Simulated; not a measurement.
# Lattice dynamics of Cr (Im-3m, 1 atom in the cell), part 3 of 3

Aim: the vibrations of Cr (Im-3m, 1 atom in the cell), their spectra, and whether the structure is stable.

DFT PBE, scalar-relativistic, plane waves, PAW.

So far, highest frequency on the path or at a solved wavevector (cm⁻¹): step 9 (phonons on a q mesh) 335. The relaxed cell has a = 2.866 Å (conventional setting).

## (10) Finite displacements in a supercell

Finite displacements in a 2×2×2 supercell give force constants from forces alone. They are exact at the wavevectors that the supercell holds, where they check the linear-response result.

The input, input.yaml:

```yaml
crystal:
  lattice:
    - [0.0, 0.0, -2.8659821328]
    - [0.0, -2.8659821328, 0.0]
    - [-2.8659821328, 0.0, 0.0]
  atoms:
    - { symbol: Cr, position: [0.5, 0.5, 0.5], spin: -1.11 }
    - { symbol: Cr, position: [0.0, 0.0, 0.0], spin: 1.11 }
kpoints:
  mp_grid: { grid: [16, 16, 16] }
hamiltonian:
  xc: pbe
scf:
  occupations: { method: gaussian, width: 0.15 }
output:
  eigenvalues: true
magnetization:
  spin_polarized: true
phonons:
  method: fd
  supercell: [2, 2, 2]
  temperatures: { t_max: 1000, t_step: 50 }
  qpath:
    path:
      - [[0.0, 0.0, 0.0], [0.0, -1.0, 0.0], [0.0, -0.5, -0.5], [0.0, 0.0, 0.0], [-0.5, -0.5, -0.5], [0.0, -1.0, 0.0]]
      - [[-0.5, -0.5, -0.5], [0.0, -0.5, -0.5]]
    npoints: 10
```

Command:

```sh
$ dft run input.yaml --threads 4 --pin off --max-ram 7168MiB --backend cpu --events-out ev --progress --plain --runs-dir out
```

Numbers of over 12 decimals in the logs are rounded to 6 here.

The program printed:

```text
[...]
Crystal: 2 atoms, lattice volume = 23.541 Å³
Basis set: ecut = 420 eV, 461 PW (Γ), exchange–correlation on 40×40×40 points (8 copies of the dense FFT grid, shifted against one another)
Bands: 20, of which v1, the nominal top of the filled ones, is band 14 counted from 1 (13 counted from 0)
Symmetry: 48 space group operations
[...]
k-points: 165 of 4096
[...]
Starting moments: Σ|m| = 2.22 μB on 2 of 2 sites
[...]
SCF 1 converged in 11 iterations: F = -6755.501666 eV  dr2 = 6.23e-11
[...]
Crystal: 16 atoms, lattice volume = 188.326 Å³
Basis set: ecut = 420 eV, 3743 PW (Γ), exchange–correlation on 80×80×80 points (8 copies of the dense FFT grid, shifted against one another)
Bands: 154, of which v1, the nominal top of the filled ones, is band 112 counted from 1 (111 counted from 0)
Symmetry: 384 space group operations
k-points: 35 of 512
[...]
SCF iter   1: F=—  HF=-54044.013324 eV  |F-HF|=—  |Δ(HF+E_count)|=         —  Δρ=1.14e-8 (↑1.14e-8 ↓1.14e-8)  dr2=6.03e-13  dr2_m=5.74e-14  M=0.000 μB ∫|m|=17.313 μB  β_m=0.30  ethr=1.00e-12  ⟨swp⟩=2.6  Hψ=25388  notcnv=0
[...]
spin=Collinear: Kerker preconditioning applied to the charge; magnetization (m = ρ↑ − ρ↓) channel mixes plain (no charge-response kernel on spin).
SCF iter   2: F=-54044.013324 eV  HF=-54044.013324 eV  |F-HF|=7.28e-12  |Δ(HF+E_count)|=  1.46e-11  Δρ=7.08e-9 (↑7.00e-9 ↓7.08e-9)  dr2=1.54e-13  dr2_m=4.29e-14  M=-0.000 μB ∫|m|=17.313 μB  ethr=1.00e-12  ⟨swp⟩=2.0  Hψ=17114  notcnv=0
SCF 2 converged in 2 iterations: F = -54044.013324 eV  dr2 = 1.54e-13
[...]
SCF iter   2: F=-6755.501666 eV  HF=-6755.501666 eV  |F-HF|=1.82e-12  |Δ(HF+E_count)|=  2.51e-10  Δρ=1.60e-8 (↑1.60e-8 ↓1.03e-8)  dr2=1.81e-13  dr2_m=5.16e-15  M=0.000 μB ∫|m|=2.164 μB  ethr=1.00e-12  ⟨swp⟩=2.5  Hψ=14201  notcnv=0
SCF 3 converged in 2 iterations: F = -6755.501666 eV  dr2 = 1.81e-13
[...]
Symmetry: 6 space group operations
k-points: 65 of 512 (time reversal used)
[...]
SCF iter  16: F=-54044.013286 eV  HF=-54044.013286 eV  |F-HF|=7.28e-12  |Δ(HF+E_count)|=    0.00e0  Δρ=2.04e-8 (↑2.04e-8 ↓1.75e-8)  dr2=3.52e-12  dr2_m=6.28e-14  M=-0.000 μB ∫|m|=17.313 μB  ethr=1.00e-12  ⟨swp⟩=2.1  Hψ=51607  notcnv=0
SCF 4 converged in 16 iterations: F = -54044.013286 eV  dr2 = 3.52e-12
[...]
SCF iter  16: F=-54044.013286 eV  HF=-54044.013286 eV  |F-HF|=0.00e0  |Δ(HF+E_count)|=    0.00e0  Δρ=1.96e-8 (↑1.84e-8 ↓1.96e-8)  dr2=2.24e-12  dr2_m=1.06e-13  M=0.000 μB ∫|m|=17.313 μB  ethr=1.00e-12  ⟨swp⟩=2.0  Hψ=51603  notcnv=0
SCF 5 converged in 16 iterations: F = -54044.013286 eV  dr2 = 2.24e-12
SCF converged after 2 iterations
Magnetization: -0.0000 μB (112.0000 up, 112.0000 down)
Absolute magnetization: 17.3134 μB (∫|ρ↑−ρ↓|, with the PAW one-centre terms)
[...]
Per-site moments (μB) at R_I (Å): [(-1.009459, 1.023831), (1.009459, 1.023831), (-1.009459, 1.023831), (1.009459, 1.023831), (-1.009459, 1.023831), (1.009459, 1.023831), (-1.009459, 1.023831), (1.009459, 1.023831), (-1.009459, 1.023831), (1.009459, 1.023831), (-1.009459, 1.023831), (1.009459, 1.023831), (-1.009459, 1.023831), (1.009459, 1.023831), (-1.009459, 1.023831), (1.009459, 1.023831)]
Free energy (F): -54044.013324 eV
[...]
Internal energy: -54043.944930 eV  (E = F + TS)
E sigma→0 (E₀):  -54043.979127 eV
Entropy (-TS):   -0.068395 eV (-4.275 meV/atom)
Fermi energy:    18.984292 eV
[...]
--- Band table (eV; the first three rows and the last of 70) ---
  k-point 0 ↑: bands = [... 10 lower, -52.0348, -52.0246, -52.0188, -52.0188, -52.0188, -52.0034, -24.6962, -24.6962, ... 136 higher]
  k-point 1 ↑: bands = [... 10 lower, -52.0342, -52.0250, -52.0194, -52.0194, -52.0182, -52.0040, -24.6911, -24.6911, ... 136 higher]
  k-point 2 ↑: bands = [... 10 lower, -52.0325, -52.0260, -52.0211, -52.0211, -52.0165, -52.0056, -24.6766, -24.6766, ... 136 higher]
  k-point 34 ↓: bands = [... 10 lower, -52.0235, -52.0235, -52.0235, -52.0235, -52.0235, -52.0235, -24.5297, -24.5297, ... 136 higher]
--- Phonons: 2 displaced members + reference (amplitude 0.0025 Å, Σ member SCF iterations 32) ---
  symmetry images taken by strict's conditions (phonons.symmetry_images: auto; settled by no image being taken that strict refuses)
  ASR residual: 2.252e-4 → 0.000e0 eV/Å²; symmetrization residual: 1.268e-5 eV/Å²
  largest component of a force at the reference: 2.1e-28 eV/Å
  ASR residual per site (eV/Å²): 2.25e-4 1.70e-4
  Γ frequencies (cm⁻¹): 0.00 0.00 0.00 245.37 245.37 245.37
[...]
```

Run time: 6.3 min. Hardware: 4 threads of Arm Neoverse V1, shared host; peak memory 3.6 GiB; 24 min of CPU time.

Numbers from this step:

```yaml
absolute_magnetization: 17.31 μB
atoms_in_the_supercell: 16
sum_rule_residual_before_enforcement: 2.25e-4 eV/Å²
highest_frequency_on_the_path_or_at_a_solved_wavevector: 329.6 cm⁻¹
```

Interpolated from a 2×2×2 supercell, rough between the solved points. Phonon branches along the path, in cm⁻¹:

```tsv
point	branch 1	branch 2	branch 3	branch 4	branch 5	branch 6
Γ	0	0	0	245	245	245
halfway	195	195	195	195	327	327
H	0	0	0	245	245	245
halfway	144	210	226	243	272	299
N	193	193	276	276	327	327
halfway	144	210	226	243	272	299
Γ	0	0	0	245	245	245
halfway	221	221	254	255	285	285
P	294	294	294	294	294	294
halfway	221	221	254	255	285	285
H	0	0	0	245	245	245
jump to P	294	294	294	294	294	294
halfway	248	248	280	280	316	316
N	193	193	276	276	327	327
```

The phonon branches as a text plot (rows in cm⁻¹):

```
    323 |    ****          ******                             ***
    309 |   *    *        **   *                            **
    295 |    *  *        *      **          *********      *
    282 |  *      *     * ******* *       *** ** ** ***     *****
    268 |              ****** ** ***     *   **   **   *     *
    254 | * *    * * ***        *  *** ******       ******
    240 |***      ****** **      * *****    *       *    **
    227 |   *    *      **       **       **         **       *
    213 |    *  *        **     **
    199 |     **        *  *****  *                            **
    185 |  *      *        ** **          *           *
    172 |    *  *       *       * *      *             *
    158 |              *  *        *     *             *
    144 |              * *       * *
    130 |   *    *                      *               *
    117 |             * *         * *
    103 |             *             *   *               *
     89 | **      **   *           *
     76 |
     62 |            **             ** *                 *
     48 | *        * *               * *                 *
     34 |            *               *
     21 |
      7 |*          *                 *                   *
         Γ           H       N        Γ         P        H|P    N
```

Tetrahedra on a 22×22×22 mesh, mean over bins of 5 cm-1. Interpolated from a 2×2×2 supercell, rough between the solved points. Phonon density of states against wavenumber; read off at these points:

wavenumber (cm⁻¹), phonon density of states (1/cm⁻¹/cell) and a bar:
```
        2     0.0000 
       18     0.0000 
       32     0.0001 
       48     0.0004 
       68     0.0009 
       82     0.0013 #
       98     0.0021 #
      112     0.0029 #
      128     0.0041 ##
      142     0.0058 ###
      158     0.0081 ####
      178     0.0136 #######
      192     0.0241 ############
      208     0.0306 ###############
      222     0.0353 ##################
      238     0.0442 ######################
      242     0.0466 #######################
      252     0.0396 ####################
      268     0.0463 #######################
      278     0.0574 #############################
      288     0.0211 ##########
      302     0.0386 ###################
      318     0.0604 ##############################
      332     0.0004
```

At Γ the two methods differ by at most 0.0 cm⁻¹.

## (11) What came out

| Item | Value |
| --- | --- |
| space group after relaxation (within 0.01 Å) | Im-3m |
| volume per atom | 11.8 Å³ |
| electronic character | no gap on this mesh |
| highest optical mode at the zone centre (no LO-TO term) | 245 cm⁻¹ |
| lowest optical zone-centre mode | 245 cm⁻¹ |
| lowest mode on the q mesh (acoustic modes at Γ apart) | 106 cm⁻¹ |
| highest frequency on the path or at a solved wavevector | 335 cm⁻¹ |
| zero-point energy per atom | 46.8 meV |
| heat capacity at 300 K | 22.0 J/(mol atoms K) |
| vibrational entropy at 300 K | 22.5 J/(mol atoms K) |
| Debye temperature (second moment) | 478 K |
| imaginary modes on the 4×4×4 q mesh | none |
| net magnetic moment of the cell as run | 0 μB |

What this shows: The structure is a minimum as far as tested: no mode is imaginary at the 10 irreducible wavevectors of the 4×4×4 mesh, and the softest away from the acoustic zeros lies at 106 cm⁻¹. The optical modes at Γ form one degenerate level at 245 cm⁻¹. Finite displacements and linear response differ by 0.0 cm⁻¹ in the highest zone-centre mode. The magnetic order is imposed (antiferromagnetic, q = (0.5, 0.5, 0.5), in the reciprocal basis of the primitive cell) and the runs use its cell of 2 atoms, a multiple of the chemical cell, so that Γ here also holds zone-boundary modes of the chemical cell; it can lower the symmetry of the database entry. The magnetic state is the one that the run reached from its starting moments; a lower one was not ruled out. With no gap, or one that is small against the smearing, the frequencies hang on the k mesh and the smearing, most of all near Kohn anomalies. A phonon run warned that its eigensolver left some bands unconverged in a pass. These are harmonic frequencies at zero temperature: anharmonic shifts, linewidths and thermal expansion are left out.

[Logs are printed without paths, hosts, clocks, repeated set-up lines and the standing remarks that a program may print on its own settings, such as how far it seeks lower states.]

[Hosts, paths, dates, database ids (printed as entryN), source tags and the programs' standing remarks are cut or masked in the printed files.]
